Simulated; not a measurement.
## MoS2 (model structure) sheet: optical absorption

Aim: how much light one layer of MoS2 (model structure) absorbs, and at which energies. The structure is a model built here, which may or may not match a known phase.

Calculated with an electronic-structure code; DFT, PBE, plane-wave PAW, default files, scalar-relativistic, independent-particle optical response without local fields.

## (1) The starting structure

The cell holds 3 atoms: 1 Mo and 2 S. Its edges and angles: a = 3.118 Å, b = 3.118 Å, c = 29.929 Å, α = 90.0°, β = 90.0°, γ = 120.0°. All W replaced by Mo in a single layer of WS2. Vacuum lies along c. The height across the vacuum is the one that the program set for its solve, not the one typed.

## (2) Relaxation

Spectra hang on bond lengths, so the cell is first brought to its minimum.

This step: DFT, PBE, plane-wave PAW, default files, scalar-relativistic, relaxation.

input.yaml reads:

```yaml
crystal:
  lattice:
    - [3.11845161, 0.0, 0.0]
    - [-1.55922581, 2.70065831, 0.0]
    - [0.0, 0.0, 19.125]
  atoms:
    - { symbol: Mo, position: [0.0, 0.0, 0.5] }
    - { symbol: S, position: [0.33333333, 0.66666667, 0.41988193] }
    - { symbol: S, position: [0.33333333, 0.66666667, 0.58011807] }
  periodic: [true, true, false]
kpoints:
  mp_grid: { grid: [10, 10, 1] }
scf:
  occupations: { method: fermi_dirac, width: 0.05 }
hamiltonian:
  xc: pbe
  pseudopotentials: { kind: paw }
output:
  forces: true
  stress: true
relax:
  f_tol: 0.02
  max_steps: 50
  cell: {}
```

The run is started by

```sh
$ dft run input.yaml --threads 4 --pin off --max-ram 8192MiB --backend cpu --events-out ev --progress --plain --runs-dir out
```

Numbers of over 12 decimals in the logs are rounded to 6 here.

The log of the run:

```text
Warning: crystal.periodic: the lattice vector that does not repeat stood 0.000° off the slab's normal, 19.125 Å along it as the deck builds it. The run solves the slab on a vector along the normal, 29.929 Å long, with every atom where it was (on the deck's vector they left 16.06 Å outside them, and the widest stretch free of ions among them is 1.53 Å). A fractional position that the run reports is one of the run's ce [...]
crystal.periodic: the lattice vector that does not repeat stood 0.000° off the slab's normal, 19.125 Å along it as the deck builds it. The run solves the slab on a vector along the normal, 29.929 Å long, with every atom where it was (on the deck's vector they left 16.06 Å outside them, and the widest stretch free of ions among them is 1.53 Å). A fractional position that the run reports is one of the run's cell, which [...]
Engine: dft, aarch64-unknown-linux-gnu
Pseudopotentials: kind: paw
Pseudopotential: Mo, paw, valence charge 14, recommended cutoff 420 eV (normal), Mo.paw
Pseudopotential: S, paw, valence charge 6, recommended cutoff 420 eV (normal), S.paw
Functional definition: PBE
  parameter kappa = 0.804
  parameter beta = 0.066725
  exchange = pbe_x(kappa = kappa, mu = beta*pi^2/3)
  correlation = pbe_c(beta = beta)
Crystal: 3 atoms, lattice volume = 252.058 Å³
Basis set: ecut = 420 eV, 4901 PW (Γ), exchange–correlation on 48×48×432 points (8 copies of the dense FFT grid, shifted against one another)
Bands: 17, of which v1, the nominal top of the filled ones, is band 13 counted from 1 (12 counted from 0)
Symmetry: 12 space group operations
Space group: P-6m2 (ITA 187), of the structure as read, at distance tolerance 6.3e-5 Å
k-points: 14 of 100 (time reversal used)
Non-local potential: Mo, projectors of the file, l = 0: 3, l = 1: 2, l = 2: 2, l = 3: 1
Non-local potential: S, projectors of the file, l = 0: 2, l = 1: 2, l = 2: 2
PAW form: soft (Blöchl's): semilocal exchange-correlation on the pseudo side does not see the compensation charge
PAW one-centre angular grid: Mo, 590 points (default); XC on 64 Gauss nodes
PAW one-centre angular grid: S, 110 points (default); XC on 64 Gauss nodes
Initial density: superposition of atomic densities (neutral atoms: chi_scale 0, normalization atom), corrected by the library's trained network
Initial wavefunctions: pseudopotential atomic-orbital guess
Functional: x = pbe(κ = 0.804, μ = 0.219515), c = pbe(β = 0.066725)
SCF iter   1: F=—  HF=-6762.711859 eV  |F-HF|=—  |Δ(HF+E_count)|=         —  Δρ=2.78e-3  dr2=1.29e-2  ethr=1.77e-3  ⟨swp⟩=15.2  Hψ=2472  notcnv=0
preconditioner: auto → none  [insulator: Δε(μ)=1.961 eV  Ē_g=8.393 eV  σ=0.050 eV  W_gap=1.00  n_scr=16 (ndim 8)  ℏωp=9.9 eV  f_vac=0.766  D(μ)=0.00/eV (n_scr^D=0)  ε∞_Penn≈2.4]
SCF iter   2: F=—  HF=-6762.722749 eV  |F-HF|=—  |Δ(HF+E_count)|=   1.09e-2  Δρ=2.65e-3  dr2=4.32e-2  ethr=4.96e-5  ⟨swp⟩=4.0  Hψ=805  notcnv=0
SCF iter   3: F=—  HF=-6762.718065 eV  |F-HF|=—  |Δ(HF+E_count)|=   4.68e-3  Δρ=1.24e-3  dr2=3.54e-3  ethr=4.96e-5  ⟨swp⟩=2.7  Hψ=486  notcnv=0
SCF iter   4: F=—  HF=-6762.719644 eV  |F-HF|=—  |Δ(HF+E_count)|=   1.58e-3  Δρ=2.55e-4  dr2=8.10e-5  ethr=1.36e-5  ⟨swp⟩=3.1  Hψ=423  notcnv=0
SCF iter   5: F=—  HF=-6762.719796 eV  |F-HF|=—  |Δ(HF+E_count)|=   1.53e-4  Δρ=4.94e-5  dr2=1.97e-6  ethr=3.12e-7  ⟨swp⟩=3.2  Hψ=551  notcnv=0
SCF iter   6: F=—  HF=-6762.719800 eV  |F-HF|=—  |Δ(HF+E_count)|=   3.91e-6  Δρ=1.05e-5  dr2=1.00e-7  ethr=3.85e-10  ⟨swp⟩=6.4  Hψ=1686  notcnv=0
SCF iter   7: F=-6762.719801 eV  HF=-6762.719801 eV  |F-HF|=4.95e-8  |Δ(HF+E_count)|=   3.30e-7  Δρ=1.35e-6  dr2=4.59e-9  ethr=3.85e-10  ⟨swp⟩=6.1  Hψ=1004  notcnv=0
SCF 1 converged in 7 iterations: F = -6762.719801 eV  dr2 = 4.59e-9
  greatest PAW one-centre occupation: 0.998 electrons in one spin orbital (limit 2), on the Mo atom at site 0 (counted from 0), in its partial waves of l = 0
relax step   1: F+E_penalty+E_count = -6762.71980073 eV  Δ(F+E_penalty+E_count) = +0.000e0 eV  max|allowed force component| = 1.074e0 eV/Å  Δτ_max = 0.0000 Å  P = +6.000 N/m  Ω = 252.058 Å³  fix = [c, alpha, beta]  reactions: c +0.000 N/m  (7 SCF iters, dr2 threshold 1.00e-7 eV, accepted)
Crystal: 3 atoms, lattice volume = 262.356 Å³
Basis set: ecut = 420 eV, 5153 PW (Γ), exchange–correlation on 48×48×432 points (8 copies of the dense FFT grid, shifted against one another)
Initial density: handed on by an earlier stage of this run
Initial wavefunctions: those handed on with the density
iter 1 solved again at ethr=1.50e-4 eV; its pass at ethr=3.10e-3 eV (dr2=3.90e-2 eV) is discarded
SCF iter   1: F=—  HF=-6762.821766 eV  |F-HF|=—  |Δ(HF+E_count)|=         —  Δρ=2.29e-3  dr2=4.05e-2  ethr=1.50e-4  ⟨swp⟩=2.3  Hψ=2189  notcnv=0
preconditioner: auto → none  [insulator: Δε(μ)=1.896 eV  Ē_g=8.032 eV  σ=0.050 eV  W_gap=1.00  n_scr=16 (ndim 8)  ℏωp=9.7 eV  f_vac=0.765  D(μ)=0.00/eV (n_scr^D=0)  ε∞_Penn≈2.5]
SCF iter   2: F=—  HF=-6762.841166 eV  |F-HF|=—  |Δ(HF+E_count)|=   1.94e-2  Δρ=4.63e-3  dr2=1.91e-1  ethr=1.50e-4  ⟨swp⟩=4.0  Hψ=617  notcnv=0  recentre
SCF iter   3: F=—  HF=-6762.815920 eV  |F-HF|=—  |Δ(HF+E_count)|=   2.52e-2  Δρ=1.03e-3  dr2=5.22e-3  ethr=1.50e-4  ⟨swp⟩=3.4  Hψ=582  notcnv=0
SCF iter   4: F=—  HF=-6762.815362 eV  |F-HF|=—  |Δ(HF+E_count)|=   5.58e-4  Δρ=3.45e-4  dr2=1.96e-4  ethr=2.01e-5  ⟨swp⟩=2.9  Hψ=472  notcnv=0
SCF iter   5: F=—  HF=-6762.815336 eV  |F-HF|=—  |Δ(HF+E_count)|=   2.57e-5  Δρ=1.50e-4  dr2=7.53e-5  ethr=7.55e-7  ⟨swp⟩=3.4  Hψ=553  notcnv=0
SCF iter   6: F=—  HF=-6762.815314 eV  |F-HF|=—  |Δ(HF+E_count)|=   2.15e-5  Δρ=4.05e-5  dr2=2.69e-6  ethr=2.90e-7  ⟨swp⟩=3.3  Hψ=463  notcnv=0
SCF iter   7: F=-6762.815315 eV  HF=-6762.815315 eV  |F-HF|=1.41e-8  |Δ(HF+E_count)|=   3.48e-7  Δρ=4.75e-6  dr2=4.00e-8  ethr=1.15e-9  ⟨swp⟩=5.9  Hψ=1493  notcnv=0
SCF 2 converged in 7 iterations: F = -6762.815315 eV  dr2 = 4.00e-8
relax step   2: F+E_penalty+E_count = -6762.81531476 eV  Δ(F+E_penalty+E_count) = -9.551e-2 eV  max|allowed force component| = 8.693e-2 eV/Å  Δτ_max = 0.0362 Å  P = -0.004 N/m  Ω = 262.356 Å³  energy of the carried Pulay correction = -2.542e-4 eV  fix = [c, alpha, beta]  reactions: c -0.000 N/m  (7 SCF iters, dr2 threshold 3.00e-7 eV, accepted)
Crystal: 3 atoms, lattice volume = 263.578 Å³
Basis set: ecut = 420 eV, 5201 PW (Γ), exchange–correlation on 48×48×432 points (8 copies of the dense FFT grid, shifted against one another)
iter 1 solved again at ethr=1.21e-6 eV; its pass at ethr=3.10e-3 eV (dr2=3.14e-4 eV) is discarded
SCF iter   1: F=—  HF=-6762.815636 eV  |F-HF|=—  |Δ(HF+E_count)|=         —  Δρ=3.44e-4  dr2=2.97e-4  ethr=1.21e-6  ⟨swp⟩=4.9  Hψ=2337  notcnv=0
preconditioner: auto → none  [insulator: Δε(μ)=1.753 eV  Ē_g=8.014 eV  σ=0.050 eV  W_gap=1.00  n_scr=16 (ndim 8)  ℏωp=9.7 eV  f_vac=0.766  D(μ)=0.00/eV (n_scr^D=0)  ε∞_Penn≈2.5]
SCF iter   2: F=—  HF=-6762.815581 eV  |F-HF|=—  |Δ(HF+E_count)|=   5.51e-5  Δρ=2.19e-4  dr2=2.44e-4  ethr=1.14e-6  ⟨swp⟩=3.0  Hψ=460  notcnv=0
SCF iter   3: F=—  HF=-6762.815584 eV  |F-HF|=—  |Δ(HF+E_count)|=   2.71e-6  Δρ=2.03e-4  dr2=2.89e-4  ethr=9.39e-7  ⟨swp⟩=2.8  Hψ=412  notcnv=0
SCF iter   4: F=—  HF=-6762.815545 eV  |F-HF|=—  |Δ(HF+E_count)|=   3.88e-5  Δρ=6.25e-5  dr2=9.94e-6  ethr=9.39e-7  ⟨swp⟩=2.3  Hψ=306  notcnv=0
SCF iter   5: F=—  HF=-6762.815546 eV  |F-HF|=—  |Δ(HF+E_count)|=   6.95e-7  Δρ=1.29e-5  dr2=6.13e-7  ethr=3.82e-8  ⟨swp⟩=3.1  Hψ=474  notcnv=0
SCF iter   6: F=-6762.815546 eV  HF=-6762.815546 eV  |F-HF|=1.75e-7  |Δ(HF+E_count)|=   3.41e-8  Δρ=5.83e-6  dr2=2.03e-7  ethr=1.15e-9  ⟨swp⟩=7.4  Hψ=1196  notcnv=0
SCF 3 converged in 6 iterations: F = -6762.815546 eV  dr2 = 2.03e-7
relax step   3: F+E_penalty+E_count = -6762.81554566 eV  Δ(F+E_penalty+E_count) = -2.309e-4 eV  max|allowed force component| = 3.799e-2 eV/Å  Δτ_max = 0.0092 Å  P = -0.146 N/m  Ω = 263.578 Å³  energy of the carried Pulay correction = -2.837e-4 eV  fix = [c, alpha, beta]  reactions: c -0.000 N/m  (6 SCF iters, dr2 threshold 3.00e-7 eV, accepted)
[...]
relax step   4: F+E_penalty+E_count = -6762.81579988 eV  Δ(F+E_penalty+E_count) = -2.542e-4 eV  max|allowed force component| = 2.149e-3 eV/Å  Δτ_max = 0.0033 Å  P = +0.004 N/m  Ω = 262.879 Å³  energy of the carried Pulay correction = -2.668e-4 eV  fix = [c, alpha, beta]  reactions: c +0.000 N/m  (6 SCF iters, dr2 threshold 9.02e-8 eV, accepted)
Initial wavefunctions: pseudopotential atomic-orbital guess (no wavefunctions were taken with the density)
iter 1 solved again at ethr=1.72e-7 eV; its pass at ethr=3.10e-3 eV (dr2=4.48e-5 eV) is discarded
SCF iter   1: F=—  HF=-6762.815770 eV  |F-HF|=—  |Δ(HF+E_count)|=         —  Δρ=4.51e-5  dr2=3.34e-7  ethr=1.72e-7  ⟨swp⟩=6.7  Hψ=3638  notcnv=0
preconditioner: auto → none  [insulator: Δε(μ)=1.793 eV  Ē_g=8.021 eV  σ=0.050 eV  W_gap=1.00  n_scr=16 (ndim 8)  ℏωp=9.7 eV  f_vac=0.766  D(μ)=0.00/eV (n_scr^D=0)  ε∞_Penn≈2.5]
SCF iter   2: F=—  HF=-6762.815940 eV  |F-HF|=—  |Δ(HF+E_count)|=   1.70e-4  Δρ=2.24e-5  dr2=9.97e-8  ethr=1.28e-9  ⟨swp⟩=3.4  Hψ=537  notcnv=0
SCF iter   3: F=—  HF=-6762.816043 eV  |F-HF|=—  |Δ(HF+E_count)|=   1.03e-4  Δρ=1.11e-5  dr2=9.00e-7  ethr=3.84e-10  ⟨swp⟩=4.5  Hψ=623  notcnv=0  recentre
SCF iter   4: F=—  HF=-6762.816052 eV  |F-HF|=—  |Δ(HF+E_count)|=   8.64e-6  Δρ=2.03e-6  dr2=1.85e-9  ethr=3.84e-10  ⟨swp⟩=3.6  Hψ=525  notcnv=0
SCF iter   5: F=—  HF=-6762.816055 eV  |F-HF|=—  |Δ(HF+E_count)|=   3.22e-6  Δρ=3.96e-7  dr2=9.43e-11  ethr=7.10e-12  ⟨swp⟩=4.2  Hψ=580  notcnv=0
SCF iter   6: F=-6762.816056 eV  HF=-6762.816056 eV  |F-HF|=6.31e-9  |Δ(HF+E_count)|=   3.05e-7  Δρ=4.74e-8  dr2=5.52e-12  ethr=1.00e-12  ⟨swp⟩=10.9  Hψ=1743  notcnv=0
SCF 5 converged in 6 iterations: F = -6762.816056 eV  dr2 = 5.52e-12
relax step   5: F+E_penalty+E_count = -6762.81605554 eV  Δ(F+E_penalty+E_count) = -2.557e-4 eV  max|allowed force component| = 2.037e-3 eV/Å  Δτ_max = 0.0000 Å  P = +0.004 N/m  Ω = 262.879 Å³  fix = [c, alpha, beta]  reactions: c +0.000 N/m  stress off target by 3.62e-3 N/m on what of the cell is left free  SCF on the basis re-selected at this cell (its energy is not comparable with the rows above)  (6 SCF iters)
basis re-selected at this cell: Δ(F+E_penalty+E_count) = -2.557e-4 eV, ΔP = -0.000 N/m vs the last step (what re-selecting the basis moved, of the pressure what is left beyond the Pulay correction that the steps carried, after the strain that the cell walked since its last selection, with what the two solves' SCF thresholds leave and, on support functions, any second-order correction that the steps lacked; it is no m [...]
SCF converged after 6 iterations
Free energy (F): -6762.816056 eV
Harris-Foulkes:  -6762.816056 eV  (|F-HF|=6.31e-9)
Internal energy: -6762.816056 eV  (E = F + TS)
E sigma→0 (E₀):  -6762.816056 eV
Fermi energy:    -5.065411 eV
--- Per-component energies (eV) ---
  E_band       = -576.066785
  E_kinetic    = 654.902656
  E_local      = -43952.766339  (includes V_loc(G=0)·N_el)
  E_nonlocal   = 199.062051
  E_hartree    = 21540.175184
  E_xc         = -378.037414
  E_vxc        = -404.347240  (∫ρ·V_xc dr)
  E_paw        = -4401.471275  (= ΣΔE_a)
  E_vpaw       = -153.268649  (= ΣTr[D̂ρ^β])
  E_aug_tail   = 0.000043  (compensation charges beyond the density's cutoff)
  E_ewald      = 19575.319038
  E_smearing   = -0.000000  (= −TS)
  E_closure    = 0.000000  (closes the sum)
  Σ components = -6762.816056   (vs F -6762.816056, Δ=0.00e0)
--- Forces (eV/Å), atoms counted from 1 ---
  atom   1  Mo    -0.00000000     0.00000000    -0.00000000
  atom   2  S      0.00000000     0.00000000    -0.00203734
  atom   3  S      0.00000000     0.00000000     0.00203734
  max |Σ_I F_I| component: 1.14e-16 eV/Å
--- 2D stress c σ (N/m, compression-positive) ---
        0.003623      -0.000000      -0.000000
       -0.000000       0.003623       0.000000
       -0.000000       0.000000       0.000000
  P = ½ c Tr σ = 0.0036 N/m
--- Relaxed structure (4 steps of the walk, 4 accepted, 1 SCFs on fresh bases) ---
  F+E_penalty+E_count = -6762.81605554 eV   max|allowed force component| = 2.037e-3 eV/Å   (the final SCF, on the basis selected at the relaxed cell)
  cell:  # Å, volume = 262.8787 Å³
    - [3.184682, 2.9480604809676896e-9, 0]
    - [-1.592341, 2.758015, 0]
    - [0, 0, 29.929032]
  atoms:
    - { symbol: Mo, position: [3.7007434429898743e-17, 4.523130833406372e-17, 0.319506] }
    - { symbol: S, position: [0.333333, 0.666667, 0.267297] }
    - { symbol: S, position: [0.333333, 0.666667, 0.371715] }
```

Elapsed: 8.4 s, on 4 threads of Arm Neoverse V1, shared host; peak memory 0.49 GiB; 30 s of CPU time.

With the open boundary the program solves in a cell lengthened to 29.9 Å along the normal; volumes below are of that cell.

Relaxation path:

```csv
step,energy less that of the first step (eV),largest force component (eV/Å),volume (Å³)
1,0.0000,1.0742,252.06
2,-0.0955,0.0869,262.36
3,-0.0957,0.0380,263.58
4,-0.0960,0.0021,262.88
5*,-0.0963,0.0020,262.88
```

Relaxation steps marked * repeat the geometry before them on a plane-wave basis chosen anew for their cell, so energy and pressure can jump there.

The run keeps the 12 symmetry operations that it works with, so distortions that break them were not tested.

```csv
cell as run,before,after,change
a (Å),3.118,3.185,+2.1 %
b (Å),3.118,3.185,+2.1 %
```

The atoms that moved most (Å, along periodic axes as changes of fractional coordinates times the final cell, across vacuum about the mean position):

```csv
atom,dx,dy,dz,length
S2,0.000,0.000,-0.030,0.030
S3,0.000,0.000,0.030,0.030
```

The relaxed structure:

```xyz
3
Lattice="3.1847 0.0000 0.0000 -1.5923 2.7580 0.0000 0.0000 0.0000 29.9290" Properties=species:S:1:pos:R:3
Mo    0.0000    0.0000    9.5625
S     0.0000    1.8387    7.9999
S     0.0000    1.8387   11.1251
```

The relaxation ends with a largest force component of 0.0020 eV/Å.

## (3) Ground state and bands

First the ground state: is it a metal or has it a gap?

This step: DFT, PBE, plane-wave PAW, default files, scalar-relativistic, ground state.

The cell differs from the one that the last finished run ended in (c 29.929 → 18.130 Å).

input.yaml reads:

```yaml
crystal:
  lattice:
    - [3.1846816008, 2.9e-09, 0.0]
    - [-1.5923408029, 2.7580151678, 0.0]
    - [0.0, 0.0, 18.13]
  atoms:
    - { symbol: Mo, position: [0.0, 0.0, 0.5] }
    - { symbol: S, position: [0.3333333333, 0.6666666667, 0.4138133709] }
    - { symbol: S, position: [0.3333333333, 0.6666666667, 0.5861866291] }
kpoints:
  mp_grid: { grid: [10, 10, 1] }
  band_path:
    path:
      - [0.0, 0.0, 0.0]
      - [0.5, 0.0, 0.0]
      - [0.33333333, 0.33333333, 0.0]
      - [0.0, 0.0, 0.0]
    npoints: 20
scf:
  occupations: { method: fermi_dirac, width: 0.05 }
  n_extra_bands: 7
hamiltonian:
  xc: pbe
  pseudopotentials: { kind: paw }
output:
  forces: true
  stress: true
  populations: true
  write_bands: true
  write_density: true
  write_potential: true
  elf: true
  volumetric_format: npy
```

The log of the run:

```text
[...]
Crystal: 3 atoms, lattice volume = 159.243 Å³
Basis set: ecut = 420 eV, 3121 PW (Γ), exchange–correlation on 48×48×250 points (8 copies of the dense FFT grid, shifted against one another)
Bands: 20, of which v1, the nominal top of the filled ones, is band 13 counted from 1 (12 counted from 0)
Symmetry: 12 space group operations
[...]
k-points: 14 of 100 (time reversal used)
[...]
SCF iter   1: F=—  HF=-6762.806448 eV  |F-HF|=—  |Δ(HF+E_count)|=         —  Δρ=3.17e-3  dr2=4.75e-3  ethr=1.77e-3  ⟨swp⟩=9.8  Hψ=1933  notcnv=0
[...]
SCF iter   9: F=-6762.816059 eV  HF=-6762.816059 eV  |F-HF|=5.09e-11  |Δ(HF+E_count)|=   1.03e-8  Δρ=1.81e-7  dr2=5.40e-11  ethr=8.16e-11  ⟨swp⟩=10.4  Hψ=1956  notcnv=0
SCF 1 converged in 9 iterations: F = -6762.816059 eV  dr2 = 5.40e-11
[...]
NSCF: frozen V_eff on 61 k-points
SCF converged after 9 iterations
an eigenvalue changed by more than its tolerance at an iteration that met the thresholds in force, so the SCF went on 1 time: the last check found none over its tolerance
Free energy (F): -6762.816059 eV
[...]
Internal energy: -6762.816059 eV  (E = F + TS)
E sigma→0 (E₀):  -6762.816059 eV
Fermi energy:    0.378168 eV
[...]
--- Forces (eV/Å), atoms counted from 1 ---
  atom   1  Mo    -0.00000000     0.00000000     0.00000000
  atom   2  S      0.00000000     0.00000000    -0.00203355
  atom   3  S      0.00000000     0.00000000     0.00203355
  max |Σ_I F_I| component: 4.63e-17 eV/Å
--- Stress (GPa, compression-positive) ---
        0.001984       0.000000       0.000000
        0.000000       0.001984       0.000000
        0.000000       0.000000       0.006362
  P = ⅓ Tr σ = 0.0034 GPa (0.034 kbar)
--- Band table (eV; the first three rows and the last of 14) ---
  k-point 0: bands = [... 9 lower, -2.2621, -2.0021, -2.0021, -0.4966, 2.2567, 2.2567, 2.5047, 2.5047, ... 3 higher]
  k-point 1: bands = [... 9 lower, -2.8813, -2.2293, -1.6140, -0.5766, 2.0888, 2.1352, 2.3434, 2.5062, ... 3 higher]
  k-point 2: bands = [... 9 lower, -2.7213, -2.5439, -1.6431, -0.9445, 1.7041, 2.0058, 2.1591, 3.0234, ... 3 higher]
  k-point 13: bands = [... 9 lower, -3.9545, -3.4554, -2.5217, -0.6330, 1.2965, 2.5955, 2.8873, 4.2803, ... 3 higher]
--- Löwdin populations: 3 sites ---
  site symbol       q [e]
     0     Mo     13.6630
     1      S      6.0672
     2      S      6.0672
  spilling = 0.007792 (of n_electrons = 26.000000)
```

It took 3.6 s on 4 threads; peak memory 0.44 GiB.

The column dr2 measures how far the density is from self-consistency, as an energy; F and HF (Harris–Foulkes) agree once it is small.

This step gave:

| Property | Result |
| --- | --- |
| free energy | -6762.8161 eV |
| Fermi energy | 0.3782 eV |
| gap by band count | 1.793 eV |
| electrons | 26 |
| symmetry operations | 12 |
| gap on the path | 1.655 eV |
| least direct gap on the path | 1.675 eV |

There is a gap, 1.65 eV on the path, so no carriers' term is needed.

Electronic bands along the path, in eV, zero at the Fermi level; v1 is the highest filled band, c1 the lowest empty one:

```csv
point,v4,v3,v2,v1,c1,c2,c3,c4
Γ,-2.64,-2.38,-2.38,-0.88,1.88,1.88,2.13,2.13
halfway,-3.35,-2.66,-2.19,-1.59,1.29,1.48,2.02,2.89
M,-4.03,-2.74,-1.85,-1.50,1.36,1.87,2.98,3.42
halfway,-4.00,-3.22,-2.75,-1.20,1.24,2.15,2.62,3.50
K,-4.42,-3.74,-3.02,-0.90,0.78,2.19,2.65,3.97
halfway,-4.04,-2.84,-1.91,-1.66,1.06,1.59,1.79,3.28
Γ,-2.64,-2.38,-2.38,-0.88,1.88,1.88,2.13,2.13
```

Valence density in the ca plane at fractional y = 0.667, with atoms of S within 0.2 Å of it. It is the smooth field of the valence electrons, not physical close to the nuclei.

Ten even steps from '0' (0.0 e/Å³) to '9' (1.1 e/Å³), each cell a mean:
```
00000000000000000112357422100000000000000000
00000000000000000112367421100000000000000000
00000000000000001344334334320000000000000000
00000000000000014898532479862000000000000000
00000000000000027959632496694000000000000000
00000000000000027948732495694000000000000000
00000000000000014899532479962000000000000000
00000000000000001354333345421000000000000000
```
Atoms in or near the plane, at fractional coordinates: S at (0.41, 0.33), S at (0.59, 0.33).

ELF in the ca plane at fractional y = 0.667, with atoms of S within 0.2 Å of it. It is the smooth field of the valence electrons, not physical close to the nuclei.

Ten even steps from '0' (0.00) to '9' (0.94), each cell a mean:
```
00000000000000001232123223321000000000000000
00000000000000001122133112210000000000000000
00000000000000246776322257765310000000000000
00000000000002689988632588899741000000000000
00000000000014899715732572399963000000000000
00000000000014899614732562399963000000000000
00000000000013689878732587899741000000000000
00000000000000257887422368876310000000000000
```
Atoms in or near the plane, at fractional coordinates: S at (0.41, 0.33), S at (0.59, 0.33).

(Part 1 of 2 ends here.)

[Logs are printed without paths, hosts, clocks, repeated set-up lines and the standing remarks that a program may print on its own settings, such as how far it seeks lower states.]

[Hosts, paths, dates, database ids (printed as entryN), source tags and the programs' standing remarks are cut or masked in the printed files.]
